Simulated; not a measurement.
## Bands by layer and vacuum level of monolayer T-PtS2, strain +4 %

Wanted: the bands by layer, the work function or ionisation potential, and valence spectra of monolayer T-PtS2, strain +4 %. Spin–orbit coupling is left out of the bands unless a step names it.

Main program and level: unnamed code; DFT, PBEsol, plane-wave PAW, scalar-relativistic; PAW set soft_1.

## 1. The structure

The cell holds 3 atoms: 2 S and 1 Pt. Cell: a = 3.685 Å, b = 3.685 Å, c = 17.288 Å, α = 90.0°, β = 90.0°, γ = 120.0°. It derives from PtS2. How the cell was made: sheets cut from a layered crystal; 1 sheet; biaxial strain (%): 4. Regions: L1, 1 atom (1 S); L2, 1 atom (1 Pt); L3, 1 atom (1 S). Vacuum lies along c.

## 2. Relaxation

Levels and vacuum steps follow bond lengths, so the atoms are relaxed first. A dispersion term is on.

input.yaml reads:

```yaml
crystal:
  lattice:
    - [3.684928, 0.0, 0.0]
    - [-1.842464, 3.1912412594, 0.0]
    - [0.0, 0.0, 17.2876152]
  atoms:
    - { symbol: S, position: [0.333333333, 0.666666667, 0.566163412] }
    - { symbol: Pt, position: [0.0, 0.0, 0.5] }
    - { symbol: S, position: [0.666666667, 0.333333333, 0.433836588] }
kpoints:
  mp_grid: { grid: [6, 6, 1] }
scf:
  occupations: { method: fermi_dirac, width: 0.02 }
  n_extra_bands: 8
hamiltonian:
  xc: pbesol
  pseudopotentials: { kind: paw, paw: { folder: soft_1 }, xc_functional: pbe }
  dispersion: d3bj
output:
  forces: true
  write_potential: true
  volumetric_format: []
relax:
  f_tol: 0.03
  max_steps: 45
```

Command:

```bash
dft run input.yaml --threads 4 --pin off --max-ram 11264MiB --backend cpu --events-out ev --progress --plain --runs-dir out
```

Numbers of over 12 decimals in the logs are rounded to 6 here.

The log of the run:

```text
scf.n_extra_bands = 8 over 15 filled bands (N_el = 30.0): the run solves 23 bands
Engine: dft, aarch64-unknown-linux-gnu
Pseudopotentials: kind: paw
Pseudopotential: S, paw, valence charge 6, recommended cutoff 420 eV (normal), soft_1/S.paw
Pseudopotential: Pt, paw, valence charge 18, recommended cutoff 420 eV (normal), soft_1/Pt.paw
Functional definition: PBEsol
  exchange = pbesol_x
  correlation = pbesol_c
Crystal: 3 atoms, lattice volume = 203.294 Å³
Basis set: ecut = 420 eV, 3981 PW (Γ), exchange–correlation on 50×50×240 points (8 copies of the dense FFT grid, shifted against one another)
Bands: 23, of which v1, the nominal top of the filled ones, is band 15 counted from 1 (14 counted from 0)
Symmetry: 12 space group operations
Space group: P-3m1 (ITA 164), of the structure as read, at distance tolerance 5.9e-5 Å
k-points: 7 of 36
Non-local potential: S, projectors of the file, l = 0: 2, l = 1: 2, l = 2: 1
Non-local potential: Pt, projectors of the file, l = 0: 3, l = 1: 2, l = 2: 2, l = 3: 1
PAW form: soft (Blöchl's): semilocal exchange-correlation on the pseudo side does not see the compensation charge
PAW frozen core: S, regenerated for the run's functional, and the local potential with it (the file was generated under x = pbe(κ = 0.804, μ = 0.219515), c = pbe(β = 0.066725))
PAW frozen core: Pt, regenerated for the run's functional, and the local potential with it (the file was generated under x = pbe(κ = 0.804, μ = 0.219515), c = pbe(β = 0.066725))
PAW one-centre angular grid: S, 110 points (default); XC on 64 Gauss nodes
PAW one-centre angular grid: Pt, 590 points (default); XC on 64 Gauss nodes
Initial density: superposition of atomic densities (neutral atoms: chi_scale 0, normalization atom)
Initial wavefunctions: pseudopotential atomic-orbital guess
Functional: x = pbesol(κ = 0.804, μ = 0.123457), c = pbesol(β = 0.046)
SCF iter   1: F=—  HF=-14158.195384 eV  |F-HF|=—  |Δ(HF+E_count)|=         —  Δρ=5.38e-2  dr2=7.24e0  ethr=3.10e-3  ⟨swp⟩=9.7  Hψ=1138  notcnv=0
preconditioner: auto → none  [insulator: Δε(μ)=1.900 eV  Ē_g=10.902 eV  σ=0.020 eV  W_gap=1.00  n_scr=16 (ndim 8)  ℏωp=12.2 eV  f_vac=0.666  D(μ)=0.00/eV (n_scr^D=0)  ε∞_Penn≈2.3]
SCF iter   2: F=—  HF=-14159.520171 eV  |F-HF|=—  |Δ(HF+E_count)|=    1.32e0  Δρ=5.71e-2  dr2=1.30e1  ethr=3.10e-3  ⟨swp⟩=4.4  Hψ=504  notcnv=0  defer=18
SCF iter   3: F=—  HF=-14156.990996 eV  |F-HF|=—  |Δ(HF+E_count)|=    2.53e0  Δρ=1.68e-2  dr2=8.27e-1  ethr=3.10e-3  ⟨swp⟩=3.9  Hψ=447  notcnv=0  defer=15
SCF iter   4: F=—  HF=-14156.840874 eV  |F-HF|=—  |Δ(HF+E_count)|=   1.50e-1  Δρ=5.51e-3  dr2=9.23e-2  ethr=2.76e-3  ⟨swp⟩=3.1  Hψ=308  notcnv=0  defer=10
SCF iter   5: F=—  HF=-14156.821537 eV  |F-HF|=—  |Δ(HF+E_count)|=   1.93e-2  Δρ=2.12e-3  dr2=1.49e-2  ethr=3.08e-4  ⟨swp⟩=2.9  Hψ=259  notcnv=0  defer=13
SCF iter   6: F=—  HF=-14156.818372 eV  |F-HF|=—  |Δ(HF+E_count)|=   3.16e-3  Δρ=2.00e-4  dr2=1.93e-4  ethr=4.96e-5  ⟨swp⟩=3.0  Hψ=274  notcnv=0  defer=13
SCF iter   7: F=-14156.818308 eV  HF=-14156.818314 eV  |F-HF|=5.54e-6  |Δ(HF+E_count)|=   5.83e-5  Δρ=5.66e-5  dr2=7.50e-6  ethr=7.50e-8  ⟨swp⟩=12.0  Hψ=1408  notcnv=0
SCF 1 converged in 7 iterations: F = -14156.818308 eV  dr2 = 7.50e-6
  greatest PAW one-centre occupation: 1.000 electrons in one spin orbital (limit 2), on the Pt atom at site 1 (counted from 0), in its partial waves of l = 0
relax step   1: F+E_penalty+E_count = -14156.81830827 eV  Δ(F+E_penalty+E_count) = +0.000e0 eV  max|allowed force component| = 1.775e-1 eV/Å  Δτ_max = 0.0000 Å  (7 SCF iters, dr2 threshold 2.25e-5 eV, accepted)
Initial density: handed on by an earlier stage of this run
Initial wavefunctions: those handed on with the density
iter 1 solved again at ethr=3.05e-6 eV; its pass at ethr=3.10e-3 eV (dr2=9.15e-4 eV) is discarded
SCF iter   1: F=—  HF=-14156.820878 eV  |F-HF|=—  |Δ(HF+E_count)|=         —  Δρ=9.17e-4  dr2=1.00e-3  ethr=3.05e-6  ⟨swp⟩=3.1  Hψ=719  notcnv=0  defer=13
preconditioner: auto → none  [insulator: Δε(μ)=1.719 eV  Ē_g=11.202 eV  σ=0.020 eV  W_gap=1.00  n_scr=16 (ndim 8)  ℏωp=12.2 eV  f_vac=0.676  D(μ)=0.00/eV (n_scr^D=0)  ε∞_Penn≈2.2]
SCF iter   2: F=—  HF=-14156.820752 eV  |F-HF|=—  |Δ(HF+E_count)|=   1.26e-4  Δρ=5.74e-4  dr2=7.79e-4  ethr=3.05e-6  ⟨swp⟩=2.1  Hψ=223  notcnv=0  defer=13
SCF iter   3: F=—  HF=-14156.820674 eV  |F-HF|=—  |Δ(HF+E_count)|=   7.78e-5  Δρ=3.65e-4  dr2=3.11e-4  ethr=2.60e-6  ⟨swp⟩=2.1  Hψ=212  notcnv=0  defer=13
SCF iter   4: F=—  HF=-14156.820624 eV  |F-HF|=—  |Δ(HF+E_count)|=   5.03e-5  Δρ=1.45e-4  dr2=3.95e-5  ethr=1.04e-6  ⟨swp⟩=1.6  Hψ=189  notcnv=0  defer=13
SCF iter   5: F=-14156.820617 eV  HF=-14156.820618 eV  |F-HF|=1.00e-6  |Δ(HF+E_count)|=   6.25e-6  Δρ=3.66e-5  dr2=1.74e-6  ethr=6.57e-9  ⟨swp⟩=11.6  Hψ=1286  notcnv=0
SCF 2 converged in 5 iterations: F = -14156.820617 eV  dr2 = 1.74e-6
relax step   2: F+E_penalty+E_count = -14156.82061659 eV  Δ(F+E_penalty+E_count) = -2.308e-3 eV  max|allowed force component| = 6.990e-2 eV/Å  Δτ_max = 0.0214 Å  (5 SCF iters, dr2 threshold 1.97e-6 eV, accepted)
SCF iter   1: F=—  HF=-14156.821001 eV  |F-HF|=—  |Δ(HF+E_count)|=         —  Δρ=2.26e-4  dr2=5.61e-5  ethr=2.60e-6  ⟨swp⟩=3.3  Hψ=484  notcnv=0  defer=13
preconditioner: auto → none  [insulator: Δε(μ)=1.722 eV  Ē_g=11.187 eV  σ=0.020 eV  W_gap=1.00  n_scr=16 (ndim 8)  ℏωp=12.2 eV  f_vac=0.676  D(μ)=0.00/eV (n_scr^D=0)  ε∞_Penn≈2.2]
SCF iter   2: F=—  HF=-14156.821044 eV  |F-HF|=—  |Δ(HF+E_count)|=   4.27e-5  Δρ=1.22e-4  dr2=2.86e-5  ethr=1.87e-7  ⟨swp⟩=2.6  Hψ=287  notcnv=0  defer=13
SCF iter   3: F=—  HF=-14156.821044 eV  |F-HF|=—  |Δ(HF+E_count)|=   2.52e-7  Δρ=9.54e-5  dr2=2.79e-5  ethr=9.55e-8  ⟨swp⟩=2.1  Hψ=216  notcnv=0  defer=13
SCF iter   4: F=—  HF=-14156.821039 eV  |F-HF|=—  |Δ(HF+E_count)|=   5.18e-6  Δρ=2.07e-5  dr2=4.15e-7  ethr=9.31e-8  ⟨swp⟩=2.7  Hψ=203  notcnv=0  defer=13
SCF iter   5: F=-14156.821039 eV  HF=-14156.821039 eV  |F-HF|=4.71e-9  |Δ(HF+E_count)|=   4.39e-8  Δρ=4.51e-6  dr2=1.99e-8  ethr=3.33e-10  ⟨swp⟩=11.6  Hψ=1086  notcnv=0
SCF 3 converged in 5 iterations: F = -14156.821039 eV  dr2 = 1.99e-8
relax step   3: F+E_penalty+E_count = -14156.82103889 eV  Δ(F+E_penalty+E_count) = -4.223e-4 eV  max|allowed force component| = 7.476e-4 eV/Å  Δτ_max = 0.0060 Å  (5 SCF iters, accepted)
NSCF: frozen V_eff on 7 k-points
the band table was solved once a step of the walk had ended and its energy, with any forces and stress, was formed, with the checks that follow a solve (1248 applications of the Hamiltonian). They found nothing against the state; the energy, forces and stress were not computed again (output.eigenvalues in the input reference)
WARN: The input density's exchange-correlation potential varies sharply where the density is thin. Do not read a vacuum level from v_tot or v_xc, or from such a field of the output density. On a cell that repeats whose density bears no net charge and no dipole along the vacuum's axis use v_es (v_loc + v_h of the components); under efield.dipole_correction with no amplitude use v_es + v_field, which holds any external [...]
SCF converged after 5 iterations
Free energy (F): -14156.821039 eV
Harris-Foulkes:  -14156.821039 eV  (|F-HF|=4.71e-9)
Internal energy: -14156.821039 eV  (E = F + TS)
E sigma→0 (E₀):  -14156.821039 eV
Fermi energy:    -0.939330 eV
--- Per-component energies (eV) ---
  E_band       = -675.841091
  E_kinetic    = 802.873520
  E_local      = -15986.933472  (includes V_loc(G=0)·N_el)
  E_nonlocal   = 275.346933
  E_hartree    = 7502.601250
  E_xc         = -405.098772
  E_vxc        = -433.498983  (∫ρ·V_xc dr)
  E_paw        = -10529.752253  (= ΣΔE_a)
  E_vpaw       = -338.832902  (= ΣTr[D̂ρ^β])
  E_aug_tail   = 0.001130  (compensation charges beyond the density's cutoff)
  E_ewald      = 4184.296311
  E_disp       = -0.566616  (pairwise vdW)
  E_core_change = 0.410930  (= ΣΔE_core)
  E_smearing   = -0.000000  (= −TS)
  E_closure    = -0.000000  (closes the sum)
  Σ components = -14156.821039   (vs F -14156.821039, Δ=0.00e0)
--- Forces (eV/Å), atoms counted from 1 ---
  atom   1  S     -0.00000000     0.00000000     0.00074760
  atom   2  Pt     0.00000000     0.00000000     0.00000000
  atom   3  S      0.00000000    -0.00000000    -0.00074760
  max |Σ_I F_I| component: 9.25e-18 eV/Å
--- Band table (eV; the first three rows and the last of 7) ---
  k-point 0: bands = [... 11 lower, -2.5189, -2.5050, -2.4409, -2.4409, 1.1916, 1.1916, 3.3843, 3.7367, ... 4 higher]
  k-point 1: bands = [... 11 lower, -3.6752, -2.4332, -2.0301, -2.0196, 0.0227, 0.8558, 4.1323, 4.4460, ... 4 higher]
  k-point 2: bands = [... 11 lower, -4.0930, -3.1511, -3.0811, -2.1901, -0.0524, 0.8492, 3.6021, 5.2738, ... 4 higher]
  k-point 6: bands = [... 11 lower, -4.4726, -3.9522, -2.7846, -2.7846, 0.1573, 0.1573, 4.9292, 6.9769, ... 4 higher]
--- Relaxed structure (3 steps of the walk, 3 accepted, 0 SCFs on fresh bases) ---
  F+E_penalty+E_count = -14156.82103889 eV   max|allowed force component| = 7.476e-4 eV/Å
  atoms:
    - { symbol: S, position: [0.333333, 0.666667, 0.565271] }
    - { symbol: Pt, position: [0, 0, 0.5] }
    - { symbol: S, position: [0.666667, 0.333333, 0.434729] }
```

Wall time 1.9 s (4 threads of Arm Neoverse V1, shared host); peak memory 0.43 GiB.

Step by step:

| step | energy less that of the first step (eV) | largest force component (eV/Å) |
| --- | --- | --- |
| 1 | 0.0000 | 0.1775 |
| 2 | -0.0023 | 0.0699 |
| 3 | -0.0027 | 0.0007 |

The run keeps the 12 symmetry operations that it works with, so distortions that break them were not tested.

The atoms that moved most (Å):

| atom | dx | dy | dz | length |
| --- | --- | --- | --- | --- |
| S3 | 0.000 | 0.000 | 0.015 | 0.015 |
| S1 | 0.000 | 0.000 | -0.015 | 0.015 |

Final coordinates:

```cif
data_structure
_symmetry_space_group_name_H-M 'P 1'
_symmetry_Int_Tables_number 1
_cell_length_a 3.6849
_cell_length_b 3.6849
_cell_length_c 17.2876
_cell_angle_alpha 90.000
_cell_angle_beta 90.000
_cell_angle_gamma 120.000
_cell_volume 203.29
loop_
_atom_site_label
_atom_site_type_symbol
_atom_site_fract_x
_atom_site_fract_y
_atom_site_fract_z
_atom_site_occupancy
S1 S 0.33333 0.66667 0.56527 1
Pt2 Pt 0.00000 0.00000 0.50000 1
S3 S 0.66667 0.33333 0.43473 1
```

This step gave:

```
free energy                                                         : -14156.8210 eV
Fermi energy                                                        : -0.9393 eV
symmetry operations                                                 : 12
gap on the k-mesh                                                   : 1.723 eV
ionisation potential, upper face                                    : 6.237 eV
upper vacuum level less the lowest empty level (Kohn–Sham affinity) : 4.513 eV
ionisation potential, lower face                                    : 6.237 eV
```

The relaxation ends 0.9 meV an atom lower, with a largest force component of 7.5e-4 eV/Å.

## 3. Bands by layer

The main run: bands along the zone's path, the projected DOS and the planar potential.

input.yaml reads:

```yaml
crystal:
  lattice:
    - [3.6849280002, 0.0, 0.0]
    - [-1.8424640001, 3.1912412593, 0.0]
    - [0.0, 0.0, 17.2876152]
  atoms:
    - { symbol: S, position: [0.3333333333, 0.6666666667, 0.5652710056] }
    - { symbol: Pt, position: [0.0, 0.0, 0.5] }
    - { symbol: S, position: [0.6666666667, 0.3333333333, 0.4347289944] }
kpoints:
  mp_grid: { grid: [12, 12, 1] }
scf:
  occupations: { method: fermi_dirac, width: 0.02 }
  n_extra_bands: 8
hamiltonian:
  xc: pbesol
  pseudopotentials: { kind: paw, paw: { folder: soft_1 }, xc_functional: pbe }
output:
  forces: true
  write_potential: true
  volumetric_format: []
  dos:
    projected: true
    de: 0.05
    e_range: [-30, 12]
    method: { smearing: { sigma: 0.12, scheme: gaussian } }
  eigenstates:
    kpoints:
      - [0.33333333, 0.33333333, 0.0]
      - [0.31666667, 0.31666667, 0.0]
      - [0.3, 0.3, 0.0]
      - [0.28333333, 0.28333333, 0.0]
      - [0.26666667, 0.26666667, 0.0]
      - [0.25, 0.25, 0.0]
      # [... 40 more points ...]
      - [0.36666667, 0.26666667, 0.0]
      - [0.35, 0.3, 0.0]
    e_range: [-8.0, 6.0]
    unfold:
      supercell_matrix: [[1, 0, 0], [0, 1, 0], [0, 0, 1]]
      layers:
        axis: 3
        edges: [0.203349, 0.405806, 0.465293, 0.534707, 0.594193, 0.79665]
```

The log of the run:

```text
[...]
Crystal: 3 atoms, lattice volume = 203.294 Å³
Basis set: ecut = 420 eV, 3981 PW (Γ), exchange–correlation on 50×50×240 points (8 copies of the dense FFT grid, shifted against one another)
Bands: 23, of which v1, the nominal top of the filled ones, is band 15 counted from 1 (14 counted from 0)
Symmetry: 12 space group operations
[...]
k-points: 19 of 144
[...]
SCF iter   1: F=—  HF=-14157.635152 eV  |F-HF|=—  |Δ(HF+E_count)|=         —  Δρ=5.38e-2  dr2=7.24e0  ethr=3.10e-3  ⟨swp⟩=10.4  Hψ=3200  notcnv=0
[...]
SCF iter   9: F=-14156.251589 eV  HF=-14156.251589 eV  |F-HF|=7.61e-9  |Δ(HF+E_count)|=   2.27e-8  Δρ=1.72e-6  dr2=9.97e-9  ethr=3.33e-10  ⟨swp⟩=21.4  Hψ=4088  notcnv=0
SCF 1 converged in 9 iterations: F = -14156.251589 eV  dr2 = 9.97e-9
[...]
NSCF: frozen V_eff on 48 k-points
SCF converged after 9 iterations
Free energy (F): -14156.251589 eV
[...]
Internal energy: -14156.251589 eV  (E = F + TS)
E sigma→0 (E₀):  -14156.251589 eV
Fermi energy:    -1.070513 eV
[...]
--- Forces (eV/Å), atoms counted from 1 ---
  atom   1  S     -0.00000000     0.00000000     0.03612200
  atom   2  Pt     0.00000000     0.00000000     0.00000000
  atom   3  S      0.00000000    -0.00000000    -0.03612200
  max |Σ_I F_I| component: 2.31e-18 eV/Å
--- Band table (eV; the first three rows and the last of 19) ---
  k-point 0: bands = [... 11 lower, -2.5180, -2.5037, -2.4387, -2.4387, 1.1932, 1.1932, 3.3854, 3.7378, ... 4 higher]
  k-point 1: bands = [... 11 lower, -3.1058, -2.4116, -2.3576, -2.0734, 0.7796, 1.0730, 3.6073, 4.0187, ... 4 higher]
  k-point 2: bands = [... 11 lower, -3.6741, -2.4314, -2.0288, -2.0185, 0.0240, 0.8575, 4.1331, 4.4473, ... 4 higher]
  k-point 18: bands = [... 11 lower, -4.4730, -3.9500, -2.7837, -2.7837, 0.1585, 0.1585, 4.9310, 6.9781, ... 4 higher]
```

It took 4.6 s on 4 threads; peak memory 0.48 GiB.

Numbers from this step:

| Quantity | Value |
| --- | --- |
| free energy | -14156.2516 eV |
| Fermi energy | -1.071 eV |
| gap on the k-mesh | 1.448 eV |
| zero of energy | valence-band maximum |
| share of occupied states in no projected shell | 0.0105 of the occupied states in the window |
| ionisation potential, upper face | 6.234 eV |
| upper vacuum level less the lowest empty level (Kohn–Sham affinity) | 4.786 eV |
| ionisation potential, lower face | 6.234 eV |

A(k,E), total over k along the path and E. Zero: valence-band maximum.

Ten even steps from '_' (0.0 eV⁻¹) to '@' (5.1 eV⁻¹), each cell a mean:
```
______..::::::--++==++++++++++++##==________________..::____
__________________::====--====::__..::::::::::::::::..______
______________________..::..________________________________
____________________________________________________________
____________________________________________________________
____________________..==++==::______________....____________
____....______..::----..__..----::::::::::::----====--..____
++++====++++++--::::__________..::____::::::________..==++++
__________________________________::::______________________
____________________________________________________________
________::::::--==--::______..--==--::..____________________
..::::::..__--====++**%%@@%%**++==++--::::..__________......
==--::::--++::______::::..::::______::++::..::::--++++======
....::--::______::::..________::::..____--++----::______....
====--::::::::::__________________..::::::--++##**++++++====
....______________--++++++++++--::......::--::..::::........
++++++++++++++++++::__________::--------------------==++++++
____________..____________________........::::::::::::..____
..------------::::::::::::::::::::::------::::::::....::--..
**==--==++++++++==--..........::==++++==::..______....::--**
__....__________..::==========--..______::::......::::::::__
____________________________________________......__________
```
Columns: k along the path (Å⁻¹) from 0 to 2.69; rows upwards: E (eV) from -6.97 to 6.43.

A(k,E), top over k along the path and E. Zero: valence-band maximum.

Ten even steps from '_' (0.00 eV⁻¹) to '@' (0.94 eV⁻¹), each cell a mean:
```
______........==%%**++++++++++**@@++________________....____
__________________--**++==++**==....::::::::::::::::________
______________________::--::________________________________
____________________________________________________________
____________________________________________________________
______________________..::..________________________________
________________......______....................::::..______
::::::::::::::....______________..____......__________::::::
__________________________________....______________________
____________________________________________________________
________..::::::--::..______..::--::::..____________________
__......____..::::--====++++==--::::....::..________________
::........::..________..__....________......::::::----::::::
____....________________________________..........__________
..____________________________________________________......
____________________________________________________________
::::::::......________________________..............::::::::
__________________________________________....______________
__________..............................____________________
..____........______________________..____________________..
____________________________________________________________
____________________________________________________________
```
Columns: k along the path (Å⁻¹) from 0 to 2.69; rows upwards: E (eV) from -6.97 to 6.43.

(Part 1 of 2 ends here.)

[Logs are printed without paths, hosts, clocks, repeated set-up lines and the standing remarks that a program may print on its own settings, such as how far it seeks lower states.]

[Hosts, paths, dates, database ids (printed as entryN), source tags and the programs' standing remarks are cut or masked in the printed files.]

[Maps of the electrostatic potential energy from the program leave out the sawtooth potential of an applied field or a dipole correction, so their vacuum need not be flat; work functions include it.]
